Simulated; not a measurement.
## BP (F-43m): energy less the reference against strain, fitted and tested on a withheld row

System: BP (F-43m), 1 B and 1 P in the cell. From the study “BP (F-43m): modes against uniaxial strain along [110]”.

Method: DFT LDA, scalar-relativistic, plane waves, PAW; PAW set soft_1. Settings shared by all rows: cutoff 420 eV. The PAW files were made for PBE; the program adapts parts of them to the functional of the run, but their partial waves stay those of PBE, an approximation that was not tested in this session. Only the zone centre was solved, so an instability at another wavevector cannot show here.

Stress is positive in compression; energies are extrapolated to zero smearing, and E0 is that at rest; the edges not held and the atoms are relaxed in each cell.

Results; the value marked ? is withheld:

```
strain (%)  energy less the reference (meV/atom)
        -4                                     ?
        -3                                 13.35
        -2                                  5.82
        -1                                  1.43
         0                                  0.00
         1                                  1.37
         2                                  5.38
         3                                 11.85
         4                                 20.64
```

Q: Choose a law, fit it, and give the withheld energy less the reference (strain = -4 %).

**Law.** Counted from rest, the energy starts with the square of the strain, and a cubic term holds the first anharmonic part. In symbols, E = c2 x² + c3 x³, x in %, with energy less the reference in meV/atom.

**Fit.** Least squares on 7 rows gives c2 = 1.4003 and c3 = -0.027622.

```
strain (%)  computed     fit  computed − fit
        -3     13.35  13.348           0.002
        -2      5.82   5.822          -0.002
        -1      1.43   1.428           0.002
         1      1.37   1.373          -0.003
         2      5.38   5.380           0.000
         3     11.85  11.857          -0.007
         4     20.64  20.637           0.003
```

The cubic term is negative, so stretching costs less than compression of the same size.

**Prediction.** At strain = -4 % the law predicts 24.173 meV/atom. The computed value is 24.21 meV/atom, 0.037 above the prediction. The row lies beyond the fitted rows, so this is an extrapolation. The miss is 11 times the rms residual of the fit, 0.003.

Measured cost of this study's runs, whether or not they are used above (LDA, BP, 2 atoms, cutoff 420 eV), all on 4 threads of Arm Neoverse V2, shared host:

| run | k-mesh | runs | wall time |
| --- | --- | --- | --- |
| cell relaxation | 10×10×10 | 1 | 1.9 s |
| cell relaxation | 12×12×12 | 9 | 1.8 to 9.2 s each |
| DFPT phonons | 12×12×12 | 9 | 7.6 to 8.8 s each |

[Logs are printed without paths, hosts, clocks, repeated set-up lines and the standing remarks that a program may print on its own settings, such as how far it seeks lower states.]

[Hosts, paths, dates, database ids (printed as entryN), source tags and the programs' standing remarks are cut or masked in the printed files.]
